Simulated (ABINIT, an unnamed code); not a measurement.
# Cs (Im-3m): phonons and their coupling to the electrons

Wanted: the coupling constant λ of Cs (Im-3m) at ambient pressure.

Calculated with ABINIT 10.8.3; DFT PBE, scalar-relativistic, plane waves, PseudoDojo norm-conserving pseudopotentials.

### Step 1. The starting structure

Symmetry: Im-3m, No. 229, cubic system. The conventional cell has a = 6.157 Å, b = 6.157 Å, c = 6.157 Å, α = 90.00°, β = 90.00°, γ = 90.00°.

Coordinates:

```cif
data_structure
_symmetry_space_group_name_H-M 'Im-3m'
_symmetry_Int_Tables_number 229
_cell_length_a 6.1566
_cell_length_b 6.1566
_cell_length_c 6.1566
_cell_angle_alpha 90.000
_cell_angle_beta 90.000
_cell_angle_gamma 90.000
_cell_volume 233.36
loop_
_atom_site_label
_atom_site_type_symbol
_atom_site_symmetry_multiplicity
_atom_site_Wyckoff_symbol
_atom_site_fract_x
_atom_site_fract_y
_atom_site_fract_z
_atom_site_occupancy
Cs1 Cs 2 a 0.00000 0.00000 0.00000 1
```

### Step 2. Relaxing the cell and atoms

The harmonic expansion needs vanishing forces, and a free crystal bears no stress, so cell and atoms are brought to rest. Stress is more sensitive to the basis than forces are: the last 3 Ha under the cutoff are smoothed with ecutsm, and the cutoff is raised above that of the later runs.

The starting cell comes from a relaxation made beforehand in the unnamed code (PBE, PseudoDojo NC).

relax.abi

```
# relaxation
ionmov 2
optcell 2
dilatmx 1.08
ntime 40
tolmxf 1.0d-05
tolvrs 1.0d-14
prtwf 0
prtden 0
chksymtnons 0

# basis, mesh and filling
ecut 25.0
ecutsm 3.0
ngkpt 8 8 8
nshiftk 1
shiftk 0.0 0.0 0.0
istwfk *1
occopt 7
tsmear 0.01
nband 10
nstep 100
diemac 1000000.0
prtebands 0
prtgsr 0

# cell and atoms
acell 3*1.0 Angstrom
rprim 
    -3.078309872 3.078309872 3.078309872
    3.078309872 -3.078309872 3.078309872
    3.078309872 3.078309872 -3.078309872
ntypat 1
znucl 55
natom 1
typat 1
xred 
    0.0 0.0 0.0
pp_dirpath "./pseudo"
pseudos "Cs.upf"
```

Command:

```console
$ OMP_NUM_THREADS=1 mpirun -n 4 abinit relax.abi > relax.log
```

Numbers of over 12 decimals in the logs are rounded to 6 here.

relax.abo, the main output file:

```text
[banners, grids, parts of the stress and lines that vanish by symmetry left out]
- input  file    -> relax.abi
- output file    -> relax.abo
- root for input  files -> relaxi
[...]
Symmetries : space group Im -3 m (#229); Bravais cI (body-center cubic)
[...]
mpw =        5948          nfft =      125000          nkpt =          29
[...]
== DATASET  1 ==================================================================
[...]
cutoff_energies: {ecut:  25.0, pawecutdg:  -1.0, }
[...]
ETOT  1  -23.372790556342    -2.337E+01 1.392E-02 1.443E+00
 ETOT  2  -23.377386767155    -4.596E-03 1.245E-03 8.853E-02
 ETOT  3  -23.377390624005    -3.857E-06 1.003E-04 7.275E-03
 ETOT  4  -23.377390808000    -1.840E-07 6.753E-05 1.560E-03
 ETOT  5  -23.377390848941    -4.094E-08 3.403E-05 3.984E-05
[...]
ETOT 11  -23.377390850852     2.082E-12 4.341E-06 1.446E-14
 ETOT 12  -23.377390850854    -2.132E-12 4.271E-06 4.593E-16
 At SCF step   12       vres2   =  4.59E-16 < tolvrs=  1.00E-14 =>converged.
[...]
sigma(1 1)= -8.79379818E-08  sigma(3 2)=  0.00000000E+00
  sigma(2 2)= -8.79379818E-08  sigma(3 1)=  0.00000000E+00
  sigma(3 3)= -8.79379818E-08  sigma(2 1)=  0.00000000E+00
[...]
convergence: {deltae: -2.132E-12, res2:  4.593E-16, residm:  4.271E-06, diffor: null, }
etotal    :  -2.33773909E+01
[...]
At Broyd/MD step   1, gradients are converged :
[...]
sigma(1 1)= -8.79379818E-08  sigma(3 2)=  0.00000000E+00
  sigma(2 2)= -8.79379818E-08  sigma(3 1)=  0.00000000E+00
  sigma(3 3)= -8.79379818E-08  sigma(2 1)=  0.00000000E+00
[...]
- sigma(1 1)= -2.58722475E-03  sigma(3 2)=  0.00000000E+00
- sigma(2 2)= -2.58722475E-03  sigma(3 1)=  0.00000000E+00
- sigma(3 3)= -2.58722475E-03  sigma(2 1)=  0.00000000E+00
[...]
fcart     -0.0000000000E+00 -0.0000000000E+00 -0.0000000000E+00
           strten     -8.7937981812E-08 -8.7937981812E-08 -8.7937981812E-08
================================================================================

[key lines of the parts left out:]
pressure_GPa:   2.5872E-03
Total energy (etotal) [Ha]= -2.33773908508540E+01
```

The job ended after 24 s (4 MPI ranks of Intel Xeon at 2.70GHz, shared host).

Little changed from the start: no atom moved by 0.005 Å and no cell edge by 0.1 %.

Read from the output:

* volume per atom: 116.7 Å³
* pressure: 0.002587 GPa
* gap on the k-mesh: 0 eV

### Step 3. Ground state

The response is built on these wavefunctions, so the potential is converged far more tightly than an energy would need. Occupations are smeared.

gs.abi

```
# ground state
tolvrs 1.0d-16
prtden 1
prtwf 1

# basis, mesh and filling
ecut 19.0
ngkpt 8 8 8
nshiftk 1
shiftk 0.0 0.0 0.0
istwfk *1
occopt 7
tsmear 0.01
nband 10
nstep 100
diemac 1000000.0
prtebands 0
prtgsr 0

# cell and atoms
acell 3*1.0 Angstrom
rprim 
    -3.078309874 3.078309874 3.078309874
    3.078309874 -3.078309874 3.078309874
    3.078309874 3.078309874 -3.078309874
ntypat 1
znucl 55
natom 1
typat 1
xred 
    0.0 0.0 0.0
pp_dirpath "./pseudo"
pseudos "Cs.upf"
```

Command:

```console
$ OMP_NUM_THREADS=1 mpirun -n 4 abinit gs.abi > gs.log
```

gs.abo, the main output file:

```text
[banners, grids, parts of the stress and lines that vanish by symmetry left out]
- input  file    -> gs.abi
- output file    -> gs.abo
- root for input  files -> gsi
[...]
Symmetries : space group Im -3 m (#229); Bravais cI (body-center cubic)
[...]
mpw =        3151          nfft =       64000          nkpt =          29
[...]
== DATASET  1 ==================================================================
[...]
cutoff_energies: {ecut:  19.0, pawecutdg:  -1.0, }
[...]
ETOT  1  -23.373714625070    -2.337E+01 1.450E-02 8.142E-01
 ETOT  2  -23.377369434739    -3.655E-03 7.465E-04 4.411E-02
 ETOT  3  -23.377371483232    -2.048E-06 3.439E-04 4.527E-03
 ETOT  4  -23.377371645639    -1.624E-07 1.045E-04 1.162E-03
 ETOT  5  -23.377371701441    -5.580E-08 7.131E-05 4.701E-05
[...]
ETOT 11  -23.377371705380    -7.070E-13 3.462E-06 1.883E-15
 ETOT 12  -23.377371705379     6.324E-13 4.573E-06 4.239E-17
 At SCF step   12       vres2   =  4.24E-17 < tolvrs=  1.00E-16 =>converged.
[...]
sigma(1 1)= -2.98847216E-08  sigma(3 2)=  0.00000000E+00
  sigma(2 2)= -2.98847216E-08  sigma(3 1)=  0.00000000E+00
  sigma(3 3)= -2.98847216E-08  sigma(2 1)=  0.00000000E+00
[...]
convergence: {deltae:  6.324E-13, res2:  4.239E-17, residm:  4.573E-06, diffor: null, }
etotal    :  -2.33773717E+01
[...]
sigma(1 1)= -2.98847216E-08  sigma(3 2)=  0.00000000E+00
  sigma(2 2)= -2.98847216E-08  sigma(3 1)=  0.00000000E+00
  sigma(3 3)= -2.98847216E-08  sigma(2 1)=  0.00000000E+00
[...]
- sigma(1 1)= -8.79238866E-04  sigma(3 2)=  0.00000000E+00
- sigma(2 2)= -8.79238866E-04  sigma(3 1)=  0.00000000E+00
- sigma(3 3)= -8.79238866E-04  sigma(2 1)=  0.00000000E+00
[...]
fcart     -0.0000000000E+00 -0.0000000000E+00 -0.0000000000E+00
           strten     -2.9884721620E-08 -2.9884721620E-08 -2.9884721620E-08
================================================================================

[key lines of the parts left out:]
pressure_GPa:   8.7924E-04
```

The job ended after 12 s (4 MPI ranks; 46 s of CPU time).

Read from the output:

```yaml
pressure: 8.79e-4 GPa
```

The cell stands at 8.8e-4 GPa, close enough for phonons.

### Step 4. Linear response at Γ

At q = 0 one unit cell holds all displacements. The response is solved for single atoms along the cell's directions, and symmetry skips those that follow from others. The crystal is treated as a metal, which screens a static field, so no field response is asked.

dfpt_gamma.abi

```

# common to the responses
getwfk_filepath "gso_WFK"
kptopt 2
nqpt 1
qpt 0.0 0.0 0.0
asr 0
chneut 0

# displacements
rfphon 1
rfatpol 1 1
rfdir 1 1 1
tolvrs 1.0d-10
prtwf 0
prtpot 1

# basis, mesh and filling
ecut 19.0
ngkpt 8 8 8
nshiftk 1
shiftk 0.0 0.0 0.0
istwfk *1
occopt 7
tsmear 0.01
nband 10
nstep 100
diemac 1000000.0
prtebands 0
prtgsr 0

# cell and atoms
acell 3*1.0 Angstrom
rprim 
    -3.078309874 3.078309874 3.078309874
    3.078309874 -3.078309874 3.078309874
    3.078309874 3.078309874 -3.078309874
ntypat 1
znucl 55
natom 1
typat 1
xred 
    0.0 0.0 0.0
pp_dirpath "./pseudo"
pseudos "Cs.upf"
```

Command:

```console
$ OMP_NUM_THREADS=1 mpirun -n 4 abinit dfpt_gamma.abi > dfpt_gamma.log
```

dfpt_gamma.abo, the main output file:

```text
[banners, grids, parts of the stress and lines that vanish by symmetry left out]
- input  file    -> dfpt_gamma.abi
- output file    -> dfpt_gamma.abo
- root for input  files -> dfpt_gammai
- root for output files -> dfpt_gammao

 Symmetries : space group Im -3 m (#229); Bravais cI (body-center cubic)
================================================================================
 Values of the parameters that define the memory need of the present run (RF).
     intxc =       0      iscf =       7    lmnmax =       8     lnmax =       8
     mgfft =      40  mpssoang =       4    mqgrid =    3001     natom =       1
  nloc_mem =       1    nspden =       1   nspinor =       1    nsppol =       1
      nsym =      48    n1xccc =    2501    ntypat =       1    occopt =       7
   xclevel =       2
-    mband =          10        mffmem =           1         mkmem =          65
-   mkqmem =          65        mk1mem =          65           mpw =        3151
      nfft =       64000          nkpt =         260
- my_mband =          10
================================================================================
================================================================================

--------------------------------------------------------------------------------
------------- Echo of variables that govern the present computation ------------
--------------------------------------------------------------------------------
-
- outvars: echo of selected default values
-   iomode0 =  0 , fftalg0 =312 , wfoptalg0 =  0
-
- outvars: echo of global parameters not present in the input file
-  max_nthreads =    1
-
 -outvars: echo values of preprocessed input variables --------
            acell      1.8897261259E+00  1.8897261259E+00  1.8897261259E+00 Bohr
              amu      1.32905430E+02
              asr           0
           chneut           0
             ecut      1.90000000E+01 Hartree
-          fftalg         312
           istwfk        1    0    0    0    1    0    0    0    0    0
                         0    0    0    0    0    0    0    0    0    0
                         0    0    0    0    0    0    0    0    0    1
                         0    0    0    1    0    0    0    0    0    0
                         0    0    0    0    0    0    0    0    0    0
                       outvar_i_n : Printing only first  50 k-points.
              ixc     -101130
              kpt      0.00000000E+00  0.00000000E+00  0.00000000E+00
                       1.25000000E-01  0.00000000E+00  0.00000000E+00
                       2.50000000E-01  0.00000000E+00  0.00000000E+00
                       3.75000000E-01  0.00000000E+00  0.00000000E+00
                       [...]
                       outvar_i_n : Printing only first  50 k-points.
           kptopt           2
         kptrlatt        8    0    0      0    8    0      0    0    8
          kptrlen      8.06049693E+01
P           mkmem          65
P          mkqmem          65
P          mk1mem          65
            natom           1
            nband          10
           nbdbuf           2
            ngfft          40      40      40
             nkpt         260
             nqpt           1
            nstep         100
             nsym          48
           ntypat           1
              occ      2.000000  2.000000  2.000000  2.000000  1.000000  0.000000
                       0.000000  0.000000  0.000000  0.000000
                       2.000000  2.000000  2.000000  2.000000  1.000000  0.000000
                       0.000000  0.000000  0.000000  0.000000
                       [...]
                       prtocc : prtvol=0, do not print more k-points.
           occopt           7
        optdriver           1
        prtebands           0
           prtgsr           0
           prtpot           1
            prtwf           0
           rfphon           1
            rprim     -3.0783098740E+00  3.0783098740E+00  3.0783098740E+00
                       3.0783098740E+00 -3.0783098740E+00  3.0783098740E+00
                       3.0783098740E+00  3.0783098740E+00 -3.0783098740E+00
          spgroup         229
           symrel      1  0  0   0  1  0   0  0  1      -1  0  0   0 -1  0   0  0 -1
                      -1 -1 -1   0  0  1   0  1  0       1  1  1   0  0 -1   0 -1  0
                       0  1  0   1  0  0  -1 -1 -1       0 -1  0  -1  0  0   1  1  1
                       0  0  1  -1 -1 -1   1  0  0       0  0 -1   1  1  1  -1  0  0
                       [...]
           tolvrs      1.00000000E-10
            typat      1
              wtk        0.00195    0.00391    0.00391    0.00391    0.00195    0.00391
                         0.00391    0.00391    0.00391    0.00391    0.00391    0.00391
                         0.00391    0.00391    0.00391    0.00391    0.00391    0.00391
                         0.00391    0.00391    0.00391    0.00391    0.00391    0.00391
                       [...]
                       outvars : Printing only first  50 k-points.
            znucl       55.00000

================================================================================

 chkinp: Checking input parameters for consistency.

================================================================================
== DATASET  1 ==================================================================
-   mpi_nproc: 4, omp_nthreads: 1 (-1 if OMP is not activated)

--- !DatasetInfo
iteration_state: {dtset: 1, }
dimensions: {natom: 1, nkpt: 260, mband: 10, nsppol: 1, nspinor: 1, nspden: 1, mpw: 3151, }
cutoff_energies: {ecut:  19.0, pawecutdg:  -1.0, }
electrons: {nelect:   9.00000000E+00, charge:   0.00000000E+00, occopt:   7.00000000E+00, tsmear:   1.00000000E-02, }
meta: {optdriver: 1, rfphon: 1, }
...

 mkfilename: getwfk from: gso_WFK

 Real(R)+Recip(G) space primitive vectors, cartesian coordinates (Bohr,Bohr^-1):
 R(1)= -5.8171626  5.8171626  5.8171626  G(1)=  0.0000000  0.0859526  0.0859526
 R(2)=  5.8171626 -5.8171626  5.8171626  G(2)=  0.0859526  0.0000000  0.0859526
 R(3)=  5.8171626  5.8171626 -5.8171626  G(3)=  0.0859526  0.0859526  0.0000000
 Unit cell volume ucvol=  7.8739672E+02 bohr^3
 Angles (23,13,12)=  1.09471221E+02  1.09471221E+02  1.09471221E+02 degrees
 setup1 : take into account q-point for computing boxcut.

 getcut: wavevector=  0.0000  0.0000  0.0000  ngfft=  40  40  40
         ecut(hartree)=     19.000   => boxcut(ratio)=   2.02450

--- Pseudopotential description ------------------------------------------------
- pspini: atom type   1  psp file is ./pseudo/Cs.upf

   2.05349721E+02                                ecore*ucvol(ha*bohr**3)
--------------------------------------------------------------------------------

 ==>  initialize data related to q vector <==

 The list of irreducible perturbations for this q vector is:
    1)    idir= 1    ipert=   1

================================================================================

 The perturbation idir=   2  ipert=   1 is
 symmetric of a previously calculated perturbation.
 So, its SCF calculation is not needed.

 The perturbation idir=   3  ipert=   1 is
 symmetric of a previously calculated perturbation.
 So, its SCF calculation is not needed.

--------------------------------------------------------------------------------
 Perturbation wavevector (in red.coord.)   0.000000  0.000000  0.000000
 Perturbation : displacement of atom   1   along direction   1
 Found     6 symmetries that leave the perturbation invariant.
 symkpt : the number of k-points, thanks to the symmetries,
 is reduced to    65 .

--------------------------------------------------------------------------------

--------------------------------------------------------------------------------

 dfpt_looppert : total number of electrons, from k and k+q
  fully or partially occupied states are    9.000000E+00 and    9.000000E+00.
 Initialisation of the first-order wave-functions :
  ireadwf=   0

--- !BeginCycle
iteration_state: {dtset: 1, }
solver: {iscf: 7, nstep: 100, nline: 4, wfoptalg: 0, }
tolerances: {tolvrs: 1.00E-10, }
...

     iter   2DEtotal(Ha)        deltaE(Ha) residm    vres2
-ETOT  1  0.572747     -9.834E+02 4.586E+00 3.276E+01
 ETOT  2  6.76527746090017E-03 -5.660E-01 3.132E-02 1.115E+01
 ETOT  3  3.39396243499834E-03 -3.371E-03 4.833E-04 1.358E+00
 ETOT  4  3.14295238730722E-03 -2.510E-04 2.298E-05 3.007E-01
 ETOT  5  3.10446157654098E-03 -3.849E-05 2.431E-06 2.737E-02
 ETOT  6  3.09903445567272E-03 -5.427E-06 2.244E-07 4.538E-04
 ETOT  7  3.09893941120265E-03 -9.504E-08 8.484E-09 2.384E-05
 ETOT  8  3.09893640100256E-03 -3.010E-09 1.460E-10 1.089E-06
 ETOT  9  3.09893608574896E-03 -3.153E-10 1.104E-11 1.530E-08
 ETOT 10  3.09893607858669E-03 -7.162E-12 5.408E-13 3.377E-10
 ETOT 11  3.09893609484391E-03  1.626E-11 2.237E-14 5.065E-12

 At SCF step   11       vres2   =  5.07E-12 < tolvrs=  1.00E-10 =>converged.
================================================================================

 ----iterations are completed or convergence reached----

 Mean square residual over all n,k,spin=   14.847E-16; max=  22.371E-15

 Thirteen components of 2nd-order total energy (hartree) are
 1,2,3: 0th-order hamiltonian combined with 1st-order wavefunctions
     kin0=   6.70061192E+02 eigvalue=   1.28235349E+02  local=  -5.51259220E+02
 4,5,6: 1st-order hamiltonian combined with 1st and 0th-order wfs
 loc psp =  -7.95095424E+02  Hartree=   2.89800185E+02     xc=  -8.98639408E+01
 note that "loc psp" includes a xc core correction that could be resolved
 7,8,9: eventually, occupation + non-local contributions
    edocc=   8.95620964E+01     enl0=   4.47386751E+02   enl1=  -1.17274940E+03
 1-9 gives the relaxation energy (to be shifted if some occ is /=2.0)
   erelax=  -9.83922412E+02
 10,11,12 Non-relaxation  contributions : frozen-wavefunctions and Ewald
 fr.local=   3.96662746E+02 fr.nonlo=   5.86377250E+02  Ewald=   0.00000000E+00
 13,14 Frozen wf xc core corrections (1) and (2)
 frxc 1  =  -1.18268077E+02  frxc 2 =   1.19153592E+02
 Resulting in :
 2DEtotal=    0.3098936095E-02 Ha. Also 2DEtotal=    0.843263470284E-01 eV
    (2DErelax=   -9.8392241202E+02 Ha. 2DEnonrelax=    9.8392551096E+02 Ha)
    (  non-var. 2DEtotal :    3.0989066289E-03 Ha)

================================================================================

 ---- first-order wavefunction calculations are completed ----

 ==> Compute Derivative Database <==

  2nd-order matrix (non-cartesian coordinates, masses not included,
   asr not included )
     j1       j2             matrix element
  dir pert dir pert     real part     imaginary part

   1    1   1    1         0.0030989051         0.0000000000
   1    1   2    1        -0.0010329684         0.0000000000
   1    1   3    1        -0.0010329684         0.0000000000
   1    1   2    3         0.0000000000         0.0000000000
   1    1   3    3         0.0000000000         0.0000000000

   2    1   1    1        -0.0010329684         0.0000000000
   2    1   2    1         0.0030989051         0.0000000000
   2    1   3    1        -0.0010329684         0.0000000000
   2    1   1    3         0.0000000000         0.0000000000
   2    1   3    3         0.0000000000         0.0000000000

   3    1   1    1        -0.0010329684         0.0000000000
   3    1   2    1        -0.0010329684         0.0000000000
   3    1   3    1         0.0030989051         0.0000000000
   3    1   1    3         0.0000000000         0.0000000000
   3    1   2    3         0.0000000000         0.0000000000

   1    3   2    1         0.0000000000         0.0000000000
   1    3   3    1         0.0000000000         0.0000000000

   2    3   1    1         0.0000000000         0.0000000000
   2    3   3    1         0.0000000000         0.0000000000

   3    3   1    1         0.0000000000         0.0000000000
   3    3   2    1         0.0000000000         0.0000000000

  Dynamical matrix, in cartesian coordinates,
   if specified in the inputs, asr has been imposed
     j1       j2             matrix element
  dir pert dir pert     real part    imaginary part

   1    1   1    1         0.0000305256         0.0000000000
   1    1   2    1        -0.0000000000         0.0000000000
   1    1   3    1        -0.0000000000         0.0000000000

   2    1   1    1        -0.0000000000         0.0000000000
   2    1   2    1         0.0000305256         0.0000000000
   2    1   3    1        -0.0000000000         0.0000000000

   3    1   1    1        -0.0000000000         0.0000000000
   3    1   2    1        -0.0000000000         0.0000000000
   3    1   3    1         0.0000305256         0.0000000000

  Phonon wavevector (reduced coordinates) :  0.00000  0.00000  0.00000
 Phonon energies in Hartree :
   1.122486E-05  1.122486E-05  1.122486E-05
 Phonon frequencies in cm-1    :
-  2.463572E+00  2.463572E+00  2.463572E+00

== END DATASET(S) ==============================================================
================================================================================

 -outvars: echo values of variables after computation
            acell      1.8897261259E+00  1.8897261259E+00  1.8897261259E+00 Bohr
           etotal      3.0989360948E-03
            fcart      0.0000000000E+00  0.0000000000E+00  0.0000000000E+00
           strten      0.0000000000E+00  0.0000000000E+00  0.0000000000E+00
================================================================================
```

It took 23 s on 4 MPI ranks; 90 s of CPU time.

With one atom there are acoustic modes alone, which should vanish; they come out at 2.46 cm⁻¹ in size, the error that the sum rule removes later.

[end of part 1 of 5]

[Host names and launcher messages were left out of these logs when they were recorded.]

[Logs are printed without paths, hosts, clocks, repeated set-up lines and the standing remarks that a program may print on its own settings, such as how far it seeks lower states.]

[Hosts, paths, dates, database ids (printed as entryN), source tags and the programs' standing remarks are cut or masked in the printed files.]
